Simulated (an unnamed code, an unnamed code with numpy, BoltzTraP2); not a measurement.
# Band extrema and thermoelectric coefficients of AcClO, part 2 of 3

Wanted: the gap, valleys, effective masses and constant-relaxation-time transport of AcClO.

unnamed code; DFT LDA, scalar-relativistic, plane waves, PAW.

So far, gap on the ground-state mesh (eV): step 2 (a first look on a coarse mesh) 4.06; step 3 (relaxing the atoms, k-mesh 6×6×4, smearing width 0.02 eV) 4.33.

The database entry behind the starting cell is an old determination (1949), so it need not match the best structure at ambient conditions.

## Step 4: Bands over the whole zone

A mesh of 10×10×6 points at fixed density shows where the extrema lie and feeds the interpolation.

input.yaml reads:

```yaml
crystal:
  lattice:
    - [4.25, 0.0, 0.0]
    - [0.0, 4.25, 0.0]
    - [0.0, 0.0, 7.08]
  atoms:
    - { symbol: Ac, position: [0.0, 0.5, 0.1761645529] }
    - { symbol: Ac, position: [0.5, 0.0, 0.8238354471] }
    - { symbol: Cl, position: [0.0, 0.5, 0.6330510233] }
    - { symbol: Cl, position: [0.5, 0.0, 0.3669489767] }
    - { symbol: O, position: [0.0, 0.0, 0.0] }
    - { symbol: O, position: [0.5, 0.5, 0.0] }
kpoints:
  mp_grid: { grid: [6, 6, 4] }
  band_path:
    path:
      - [[0.0, 0.0, 0.0], [0.0, 0.5, 0.0], [0.5, 0.5, 0.0], [0.0, 0.0, 0.0], [0.0, 0.0, 0.5], [0.0, 0.5, 0.5], [0.5, 0.5, 0.5], [0.0, 0.0, 0.5]]
      - [[0.0, 0.5, 0.0], [0.0, 0.5, 0.5]]
      - [[0.5, 0.5, 0.0], [0.5, 0.5, 0.5]]
    npoints: 8
hamiltonian:
  xc: lda
scf:
  occupations: { method: gaussian, width: 0.01 }
  n_extra_bands: 12
output:
  eigenvalues: true
  boltztrap: { nscf_kmesh: [10, 10, 6] }
checkpoint:
  read: start.run
  write: ck
  compress: false
  write_wavefunctions: false
  write_every: 100000
```

Started as:

```
> dft run input.yaml --threads 4 --pin off --max-ram 9216MiB --backend cpu --events-out ev --progress --plain --runs-dir out
```

Numbers of over 12 decimals in the logs are rounded to 6 here.

The log of the run:

```text
[...]
Crystal: 6 atoms, lattice volume = 127.883 Å³
Basis set: ecut = 590 eV, 4193 PW (Γ)
Bands: 46, of which v1, the nominal top of the filled ones, is band 34 counted from 1 (33 counted from 0)
Symmetry: 16 space group operations
[...]
k-points: 30 of 144
[...]
SCF iter   1: F=—  HF=-34565.422062 eV  |F-HF|=—  |Δ(HF+E_count)|=         —  Δρ=8.76e-7  dr2=8.30e-10  ethr=5.86e-8  ⟨swp⟩=7.1  Hψ=13021  notcnv=0  defer=1
eigensolver tolerance schedule: the retry pair's looser diagonalisation over-reported the residual by 48010.87 of it (diagonalisation noise at 9.83 of the residual, at the tolerance the schedule requests for it); recorded, not acted on — ethr = c·dr2/N_el stays at c = 1.0e-1
[...]
SCF iter   2: F=-34565.422062 eV  HF=-34565.422062 eV  |F-HF|=2.91e-10  |Δ(HF+E_count)|=   3.63e-7  Δρ=5.80e-7  dr2=3.71e-10  ethr=1.22e-12  ⟨swp⟩=10.4  Hψ=6889  notcnv=0
SCF 1 converged in 2 iterations: F = -34565.422062 eV  dr2 = 3.71e-10
[...]
NSCF: frozen V_eff on 75 k-points
[...]
SCF converged after 2 iterations
Free energy (F): -34565.422062 eV
[...]
Internal energy: -34565.422062 eV  (E = F + TS)
E sigma→0 (E₀):  -34565.422062 eV
Fermi energy:    10.923883 eV
[...]
--- Band table (eV; the first three rows and the last of 30) ---
  k-point 0: bands = [... 30 lower, 7.6825, 8.3501, 8.7591, 8.7591, 13.0887, 13.5655, 14.4383, 14.7782, ... 8 higher]
  k-point 1: bands = [... 30 lower, 7.7660, 8.1134, 8.7043, 8.7043, 13.3296, 13.9495, 14.7386, 14.8255, ... 8 higher]
  k-point 2: bands = [... 30 lower, 7.8690, 7.8690, 8.6339, 8.6339, 13.9239, 14.0170, 14.6263, 14.8823, ... 8 higher]
  k-point 29: bands = [... 30 lower, 8.2666, 8.2666, 8.5853, 8.5853, 15.2668, 15.2668, 15.4165, 15.4165, ... 8 higher]
```

The job ended after 15 s (4 threads of Arm Neoverse V2, shared host; peak memory 0.96 GiB; 60 s of CPU time).

The electronic bands at the labelled points (eV, zero at the Fermi level of the run; v1 is the highest filled band, c1 the lowest empty one):

```tsv
point	v4	v3	v2	v1	c1	c2	c3	c4
Γ	-3.24	-2.57	-2.17	-2.17	2.17	2.64	3.51	3.85
halfway	-3.29	-2.77	-2.52	-2.50	3.15	3.68	3.70	4.05
X	-3.20	-3.20	-2.61	-2.61	3.43	3.43	3.85	3.85
halfway	-2.77	-2.77	-2.47	-2.47	3.63	3.63	4.01	4.01
M	-2.87	-2.87	-2.32	-2.32	3.77	3.77	4.57	4.57
halfway	-3.07	-3.01	-2.73	-2.16	3.67	3.81	3.96	4.01
Γ	-3.24	-2.57	-2.17	-2.17	2.17	2.64	3.51	3.85
halfway	-3.16	-2.81	-2.22	-2.22	2.41	3.03	3.81	3.90
Z	-3.06	-3.06	-2.29	-2.29	3.00	3.09	3.70	3.96
halfway	-3.38	-2.53	-2.47	-2.16	3.35	3.63	4.11	4.21
R	-2.80	-2.80	-2.64	-2.64	3.49	3.49	4.60	4.60
halfway	-2.75	-2.75	-2.43	-2.43	3.97	3.97	4.64	4.64
A	-2.66	-2.66	-2.34	-2.34	4.34	4.34	4.49	4.49
halfway	-2.92	-2.59	-2.41	-2.18	3.91	4.03	4.27	4.35
Z	-3.06	-3.06	-2.29	-2.29	3.00	3.09	3.70	3.96
jump to X	-3.20	-3.20	-2.61	-2.61	3.43	3.43	3.85	3.85
halfway	-2.96	-2.96	-2.62	-2.62	3.46	3.46	4.29	4.29
R	-2.80	-2.80	-2.64	-2.64	3.49	3.49	4.60	4.60
jump to M	-2.87	-2.87	-2.32	-2.32	3.77	3.77	4.57	4.57
halfway	-2.87	-2.87	-2.33	-2.33	4.06	4.06	4.44	4.44
A	-2.66	-2.66	-2.34	-2.34	4.34	4.34	4.49	4.49
```

On this path the gap is nearly direct (within 0.01 eV), 4.32 eV, with the valence top between Z and R and the conduction bottom at Γ.

## Step 5: Locating the extrema

An extremum need not lie on a mesh point. Small steps around each candidate give slope and curvature, and a Newton step moves towards the true extremum.

input.yaml, the sections that differ from step 4:

```yaml
kpoints:
  mp_grid: { grid: [6, 6, 4] }
output:
  eigenvalues: true
  eigenstates:
    kpoints:
      - [0.0, 0.2, -0.5]
      - [0.05, 0.2, -0.5]
      - [0.0, 0.25, -0.5]
      - [0.0, 0.2, -0.416705882]
      - [0.035355339, 0.235355339, -0.5]
      - [0.035355339, 0.164644661, -0.5]
      - [0.035355339, 0.2, -0.441102165]
      - [0.035355339, 0.2, -0.558897835]
      [... 30 more points cut here ...]
# crystal, hamiltonian, scf, checkpoint: as in step 4
```

The log of the run:

```text
[...]
Crystal: 6 atoms, lattice volume = 127.883 Å³
Basis set: ecut = 590 eV, 4193 PW (Γ)
Bands: 46, of which v1, the nominal top of the filled ones, is band 34 counted from 1 (33 counted from 0)
Symmetry: 16 space group operations
[...]
k-points: 30 of 144
[...]
SCF iter   2: F=-34565.422062 eV  HF=-34565.422062 eV  |F-HF|=2.91e-10  |Δ(HF+E_count)|=   3.63e-7  Δρ=5.80e-7  dr2=3.71e-10  ethr=1.22e-12  ⟨swp⟩=10.4  Hψ=6889  notcnv=0
SCF 1 converged in 2 iterations: F = -34565.422062 eV  dr2 = 3.71e-10
[...]
SCF converged after 2 iterations
Free energy (F): -34565.422062 eV
[...]
Internal energy: -34565.422062 eV  (E = F + TS)
E sigma→0 (E₀):  -34565.422062 eV
Fermi energy:    10.923883 eV
[...]
--- Band table (eV; the first three rows and the last of 30) ---
  k-point 0: bands = [... 30 lower, 7.6825, 8.3501, 8.7591, 8.7591, 13.0887, 13.5655, 14.4383, 14.7782, ... 8 higher]
  k-point 1: bands = [... 30 lower, 7.7660, 8.1134, 8.7043, 8.7043, 13.3296, 13.9495, 14.7386, 14.8255, ... 8 higher]
  k-point 2: bands = [... 30 lower, 7.8690, 7.8690, 8.6339, 8.6339, 13.9239, 14.0170, 14.6263, 14.8823, ... 8 higher]
  k-point 29: bands = [... 30 lower, 8.2666, 8.2666, 8.5853, 8.5853, 15.2668, 15.2668, 15.4165, 15.4165, ... 8 higher]
```

Wall time 6.7 s (4 threads); peak memory 0.86 GiB; 26 s of CPU time.

## Step 6: Locating the extrema

input.yaml, the sections that differ from step 5:

```yaml
output:
  eigenvalues: true
  eigenstates:
    kpoints:
      - [0.0, 0.22162873, -0.5]
      - [0.016666667, 0.22162873, -0.5]
      - [0.0, 0.238295397, -0.5]
      - [0.0, 0.22162873, -0.472235294]
      - [0.011785113, 0.233413843, -0.5]
      - [0.011785113, 0.209843617, -0.5]
      - [0.011785113, 0.22162873, -0.480367388]
      - [0.011785113, 0.22162873, -0.519632612]
      [... 30 more points cut here ...]
# crystal, kpoints, hamiltonian, scf, checkpoint: as in step 5
```

The log of the run:

```text
[...]
Crystal: 6 atoms, lattice volume = 127.883 Å³
Basis set: ecut = 590 eV, 4193 PW (Γ)
Bands: 46, of which v1, the nominal top of the filled ones, is band 34 counted from 1 (33 counted from 0)
Symmetry: 16 space group operations
[...]
k-points: 30 of 144
[...]
--- Band table (eV; the first three rows and the last of 30) ---
  k-point 0: bands = [... 30 lower, 7.6825, 8.3501, 8.7591, 8.7591, 13.0887, 13.5655, 14.4383, 14.7782, ... 8 higher]
  k-point 1: bands = [... 30 lower, 7.7660, 8.1134, 8.7043, 8.7043, 13.3296, 13.9495, 14.7386, 14.8255, ... 8 higher]
  k-point 2: bands = [... 30 lower, 7.8690, 7.8690, 8.6339, 8.6339, 13.9239, 14.0170, 14.6263, 14.8823, ... 8 higher]
  k-point 29: bands = [... 30 lower, 8.2666, 8.2666, 8.5853, 8.5853, 15.2668, 15.2668, 15.4165, 15.4165, ... 8 higher]
[key lines of the parts left out:]
SCF converged after 2 iterations
Free energy (F): -34565.422062 eV
Fermi energy:    10.923883 eV
```

Run time: 6.6 s. Hardware: 4 threads; peak memory 0.86 GiB; 26 s of CPU time.

## Step 7: Curvature at the band edges

Central differences along 13 directions give the curvature at each extremum. Two step lengths are used, which the caption names.

input.yaml, the sections that differ from step 6:

```yaml
output:
  eigenvalues: true
  eigenstates:
    kpoints:
      - [0.0, 0.0, 0.0]
      - [0.005411268, 0.0, 0.0]
      - [0.0, 0.005411268, 0.0]
      - [0.0, 0.0, 0.009014536]
      - [0.003826344, 0.003826344, 0.0]
      - [0.003826344, -0.003826344, 0.0]
      - [0.003826344, 0.0, 0.00637424]
      - [0.003826344, 0.0, -0.00637424]
      [... 151 more points cut here ...]
# crystal, kpoints, hamiltonian, scf, checkpoint: as in step 6
```

The log of the run:

```text
[...]
Crystal: 6 atoms, lattice volume = 127.883 Å³
Basis set: ecut = 590 eV, 4193 PW (Γ)
Bands: 46, of which v1, the nominal top of the filled ones, is band 34 counted from 1 (33 counted from 0)
Symmetry: 16 space group operations
[...]
k-points: 30 of 144
[...]
SCF iter   2: F=-34565.422062 eV  HF=-34565.422062 eV  |F-HF|=2.91e-10  |Δ(HF+E_count)|=   3.63e-7  Δρ=5.80e-7  dr2=3.71e-10  ethr=1.22e-12  ⟨swp⟩=10.4  Hψ=6889  notcnv=0
SCF 1 converged in 2 iterations: F = -34565.422062 eV  dr2 = 3.71e-10
[...]
SCF converged after 2 iterations
Free energy (F): -34565.422062 eV
[...]
Internal energy: -34565.422062 eV  (E = F + TS)
E sigma→0 (E₀):  -34565.422062 eV
Fermi energy:    10.923883 eV
[...]
--- Band table (eV; the first three rows and the last of 30) ---
  k-point 0: bands = [... 30 lower, 7.6825, 8.3501, 8.7591, 8.7591, 13.0887, 13.5655, 14.4383, 14.7782, ... 8 higher]
  k-point 1: bands = [... 30 lower, 7.7660, 8.1134, 8.7043, 8.7043, 13.3296, 13.9495, 14.7386, 14.8255, ... 8 higher]
  k-point 2: bands = [... 30 lower, 7.8690, 7.8690, 8.6339, 8.6339, 13.9239, 14.0170, 14.6263, 14.8823, ... 8 higher]
  k-point 29: bands = [... 30 lower, 8.2666, 8.2666, 8.5853, 8.5853, 15.2668, 15.2668, 15.4165, 15.4165, ... 8 higher]
```

It took 18 s on 4 threads; peak memory 1.2 GiB.

This step gave:

* gap: 4.315 eV
* least direct gap at the extrema: 4.330 eV

Principal masses from central differences at 0.008 and 0.03 1/Å; none where several bands meet, where no mass tensor could be fitted or where the gap at the point is too small for a parabola. Band extrema:

```tsv
band	point	k1	k2	k3	valleys in the zone	degeneracy	E - E_VBM (eV)	direct gap there (eV)	m1 (m_e)	m2 (m_e)	m3 (m_e)	DOS mass of one valley (m_e)	conductivity mass (m_e)	non-parabolicity (1/eV)
conduction	Γ	0	0	0	1	1	4.315	4.33	0.455	0.455	0.756	0.539	0.525	-
valence	(0,0.22,-0.5)	0	0.2224	-0.5	4	1	0	5.5	1.1	1.75	2.82	1.76	1.64	-
valence	Γ-M 0.48	0.2413	0.2413	0	4	1	-0.0113	5.846	0.61	10.1	13	4.3	1.65	-
```

Cartesian directions of the cell. Directional masses, by row:

```tsv
band	point	branch from the edge	offset from the edge (eV)	m along 100 (m_e)	m along 010 (m_e)	m along 001 (m_e)	m along 110 (m_e)	m along 101 (m_e)	m along 011 (m_e)	m along 111 (m_e)
conduction	Γ	1	0	0.455	0.455	0.756	0.455	0.568	0.568	0.525
valence	(0,0.22,-0.5)	1	0	2.82	1.1	1.75	1.59	2.16	1.36	1.64
valence	Γ-M 0.48	1	0	1.15	1.15	12.7	10.1	2.11	2.11	10.8
```

The refined gap is 4.315 eV, 15 meV under the value on the ground-state mesh, which misses an extremum. Spin–orbit coupling is left out, and with these heavy atoms it can move the edges and change the masses.

## Step 8: Boltzmann transport at constant relaxation time

Boltzmann transport with one relaxation time: doping only moves the chemical potential, and τ drops out of the Seebeck and Hall coefficients.

This step: DFT LDA, scalar-relativistic, plane waves, PAW (unnamed code with numpy post-processing).

This step gave:

| Property | Result |
| --- | --- |
| hole density-of-states mass at 300 K | 12.9 m_e, all valleys |
| electron density-of-states mass at 300 K | 0.458 m_e, all valleys; rough where light |
| gap used | 4.315 eV |

Rigid bands, constant relaxation time; rows that the mesh does not resolve are left out; y agrees with x. Transport, by row, the first 40 of 47 rows:

```tsv
T (K)	doping (cm^-3, + holes)	mu - E_VBM (eV)	S x (uV/K)	S z (uV/K)	sigma/tau x (1/(Ω m s))	sigma/tau z (1/(Ω m s))	kappa_e/tau x (W/(m K s))	kappa_e/tau z (W/(m K s))	S² sigma/tau x (W/(m K² s))	S² sigma/tau z (W/(m K² s))	R_H, B along z (cm³/C)	Lorenz number (1e-8 V²/K²)	conductivity mass (m_e)	minority/majority carriers	mean S with tau ~ 1/DOS (uV/K)
200	-1.00e21	4.907	-20.5	-14.4	5.46e19	3.94e19	2.75e14	1.87e14	2.29e10	8.21e9	-0.00645	2.48	0.568	1.40e-124	-11.6
200	-3.00e20	4.601	-26.5	-32	1.61e19	9.39e18	7.68e13	4.59e13	1.13e10	9.59e9	-0.0207	2.4	0.609	2.40e-116	-16.8
200	-1.00e20	4.464	-50.4	-49.8	5.80e18	3.03e18	2.75e13	1.48e13	1.47e10	7.50e9	-0.0624	2.38	0.578	2.00e-112	-27.5
200	-3.00e19	4.385	-95.3	-86.1	1.91e18	1.09e18	8.46e12	4.78e12	1.73e10	8.10e9	-0.208	2.21	0.517	6.50e-110	-52.1
200	-3.00e18	4.314	-249	-240.1	2.06e17	1.30e17	8.03e11	4.72e11	1.28e10	7.49e9	-2.08	1.92	0.468	4.10e-107	-193.9
200	-1.00e18	4.292	-339.1	-330.5	6.92e16	4.40e16	2.65e11	1.56e11	7.96e9	4.81e9	-6.24	1.88	0.464	4.30e-106	-282.5
200	-1.00e17	4.251	-535.3	-526.9	6.95e15	4.43e15	2.64e10	1.56e10	1.99e9	1.23e9	-62.4	1.87	0.461	4.60e-104	-478.2
200	1.00e17	0.1503	958.7	947	2.09e15	5.02e14	5.94e9	1.43e9	1.92e9	4.50e8	38.3	1.42	1.81	4.70e-104	896.4
200	1.00e18	0.1106	760.3	748.6	2.09e16	5.02e15	5.94e10	1.43e10	1.21e10	2.81e9	3.83	1.42	1.81	4.70e-106	698
200	3.00e18	0.0917	665.6	654	6.26e16	1.51e16	1.78e11	4.29e10	2.78e10	6.44e9	1.28	1.42	1.81	5.20e-107	603.5
200	1.00e19	0.0709	562	550.4	2.09e17	5.01e16	5.93e11	1.43e11	6.59e10	1.52e10	0.383	1.42	1.81	4.60e-108	500.4
200	3.00e19	0.0518	467.6	456.1	6.25e17	1.50e17	1.77e12	4.27e11	1.37e11	3.12e10	0.127	1.42	1.81	5.10e-109	407.3
200	1.00e20	0.0305	364.8	353.8	2.07e18	4.94e17	5.87e12	1.41e12	2.75e11	6.18e10	0.038	1.42	1.83	4.40e-110	308.9
200	3.00e20	0.01	272.4	262.6	6.10e18	1.44e18	1.73e13	4.12e12	4.53e11	9.90e10	0.0125	1.42	1.86	4.50e-111	227.3
200	1.00e21	-0.0161	173.6	166.9	1.93e19	4.41e18	5.65e13	1.30e13	5.82e11	1.23e11	0.00363	1.46	1.97	3.00e-112	154
300	-1.00e21	4.906	-25.7	-23.8	5.53e19	3.91e19	4.05e14	2.80e14	3.66e10	2.22e10	-0.00637	2.43	0.565	4.40e-83	-15.2
300	-3.00e20	4.599	-40	-48.5	1.61e19	9.46e18	1.15e14	6.87e13	2.57e10	2.23e10	-0.0207	2.39	0.61	2.10e-77	-26.3
300	-1.00e20	4.461	-74.1	-75	5.78e18	3.05e18	3.95e13	2.21e13	3.18e10	1.72e10	-0.0623	2.31	0.579	1.30e-74	-43.4
300	-3.00e19	4.378	-133.9	-125.2	1.88e18	1.05e18	1.19e13	6.77e12	3.36e10	1.65e10	-0.208	2.12	0.528	1.10e-72	-82.8
300	-1.00e19	4.332	-208.8	-198.1	6.50e17	3.84e17	3.91e12	2.23e12	2.83e10	1.51e10	-0.625	1.99	0.502	2.00e-71	-150.4
300	-3.00e18	4.293	-304.2	-293.4	1.98e17	1.20e17	1.16e12	6.63e11	1.84e10	1.03e10	-2.09	1.92	0.491	2.90e-70	-243.2
300	-1.00e18	4.263	-396.3	-385.5	6.65e16	4.04e16	3.84e11	2.20e11	1.04e10	6.00e9	-6.26	1.9	0.488	2.90e-69	-334.5
300	-1.00e17	4.202	-593.6	-582.7	6.67e15	4.06e15	3.83e10	2.20e10	2.35e9	1.38e9	-62.6	1.89	0.486	3.00e-67	-531.4
300	1.00e17	0.242	995.3	987.1	1.87e15	4.29e14	6.88e9	1.55e9	1.85e9	4.18e8	36.8	1.23	2.03	3.00e-67	970.8
300	1.00e18	0.1825	796.9	788.7	1.87e16	4.29e15	6.88e10	1.55e10	1.19e10	2.67e9	3.68	1.23	2.03	3.00e-69	772.4
300	3.00e18	0.154	702.2	694.1	5.60e16	1.29e16	2.06e11	4.66e10	2.76e10	6.20e9	1.23	1.23	2.03	3.30e-70	677.8
300	1.00e19	0.1229	598.5	590.3	1.87e17	4.28e16	6.87e11	1.55e11	6.68e10	1.49e10	0.368	1.23	2.03	3.00e-71	574.2
300	3.00e19	0.0943	503.9	495.8	5.59e17	1.28e17	2.06e12	4.65e11	1.42e11	3.15e10	0.123	1.23	2.03	3.30e-72	480.1
300	1.00e20	0.0627	400.3	392.4	1.86e18	4.25e17	6.87e12	1.55e12	2.98e11	6.55e10	0.0367	1.23	2.04	2.90e-73	378.4
300	3.00e20	0.0329	306.1	298.6	5.51e18	1.25e18	2.06e13	4.61e12	5.16e11	1.12e11	0.0121	1.24	2.07	3.00e-74	288.9
300	1.00e21	-0.0033	203.5	197.2	1.77e19	3.97e18	6.90e13	1.52e13	7.33e11	1.54e11	0.00356	1.3	2.15	2.20e-75	198.8
400	-1.00e21	4.905	-32.2	-31.5	5.55e19	3.90e19	5.36e14	3.68e14	5.76e10	3.87e10	-0.00636	2.4	0.564	2.70e-62	-18.7
400	-3.00e20	4.598	-53.1	-63.4	1.61e19	9.55e18	1.51e14	9.16e13	4.54e10	3.85e10	-0.0208	2.36	0.608	6.80e-58	-35.6
400	-1.00e20	4.457	-96.1	-99.1	5.74e18	3.07e18	5.07e13	2.94e13	5.31e10	3.02e10	-0.0623	2.24	0.581	1.20e-55	-59.7
400	-3.00e19	4.369	-166.2	-159.6	1.84e18	1.02e18	1.52e13	8.82e12	5.08e10	2.61e10	-0.208	2.08	0.539	5.20e-54	-111
400	-1.00e19	4.315	-247	-237.8	6.32e17	3.64e17	5.01e12	2.91e12	3.86e10	2.06e10	-0.626	1.98	0.519	7.40e-53	-185.5
400	-3.00e18	4.268	-345.2	-335.3	1.92e17	1.12e17	1.49e12	8.68e11	2.29e10	1.26e10	-2.09	1.94	0.511	9.70e-52	-281.4
400	-1.00e18	4.228	-438.2	-428.1	6.43e16	3.77e16	4.97e11	2.89e11	1.23e10	6.91e9	-6.26	1.93	0.508	9.20e-51	-373.8
400	-1.00e17	4.148	-635.8	-625.6	6.44e15	3.79e15	4.96e10	2.88e10	2.60e9	1.48e9	-62.6	1.92	0.507	9.40e-49	-571.1
400	1.00e17	0.3365	1017	1010	1.72e15	3.86e14	7.83e9	1.76e9	1.78e9	3.94e8	35.5	1.14	2.21	9.50e-49	1009
```

Mean of the diagonal. The Seebeck coefficient by p-type doping:

```tsv
p-type doping (cm^-3)	200 K (μV/K)	300 K (μV/K)	400 K (μV/K)
1.0e17	955	993	1015
1.0e18	756	794	816
3.0e18	662	700	722
1.0e19	558	596	618
3.0e19	464	501	523
1.0e20	361	398	420
3.0e20	269	304	325
1.0e21	171	201	221
```

The density of states has structure finer than the step of the table below, so its rows give means over 0.25 eV, whole bins alone (the curve runs from -1.5 to 5.78 eV). Peaks (eV: height): -1.420: 7.65, -0.940: 16.2, -0.740: 10.5, -0.620: 10.5, -0.460: 11.3, -0.180: 9.62, -0.060: 11.1.

Density of states against energy, zero at the valence-band maximum; means over each step:

energy (eV), density of states (states/eV/cell) and a bar:
```
    -1.25        7.3 ###################
    -1.00       11.7 ##############################
    -0.75        8.6 ######################
    -0.50        9.4 ########################
    -0.25        7.5 ###################
     0.00        4.0 ##########
     0.25        0.0 
     0.50        0.0 
     0.75        0.0 
     1.00        0.0 
     1.25        0.0 
     1.50        0.0 
     1.75        0.0 
     2.00        0.0 
     2.25        0.0 
     2.50        0.0 
     2.75        0.0 
     3.00        0.0 
     3.25        0.0 
     3.50        0.0 
     3.75        0.0 
     4.00        0.0 
     4.25        0.0 
     4.50        0.2 
     4.75        0.3 #
     5.00        0.4 #
     5.25        0.6 ##
     5.50        2.0 #####
```

Settings: bands on 10×10×6 points, 578 star functions (5 a point), sums on 63×63×40; no shift of the gap.

The thermal density-of-states mass of electrons, 0.46 mₑ, differs from 0.54 mₑ from the curvature and the valley count: the parabola holds only over less than kT, as along a flat, narrow band, or the sum near the edge is coarse.

(Continued in part 3 of 3.)

[Launcher and loader lines and one remark on files are left out of these logs.]

[Logs are printed without paths, hosts, clocks, repeated set-up lines and the standing remarks that a program may print on its own settings, such as how far it seeks lower states.]

[Hosts, paths, dates, database ids (printed as entryN), source tags and the programs' standing remarks are cut or masked in the printed files.]
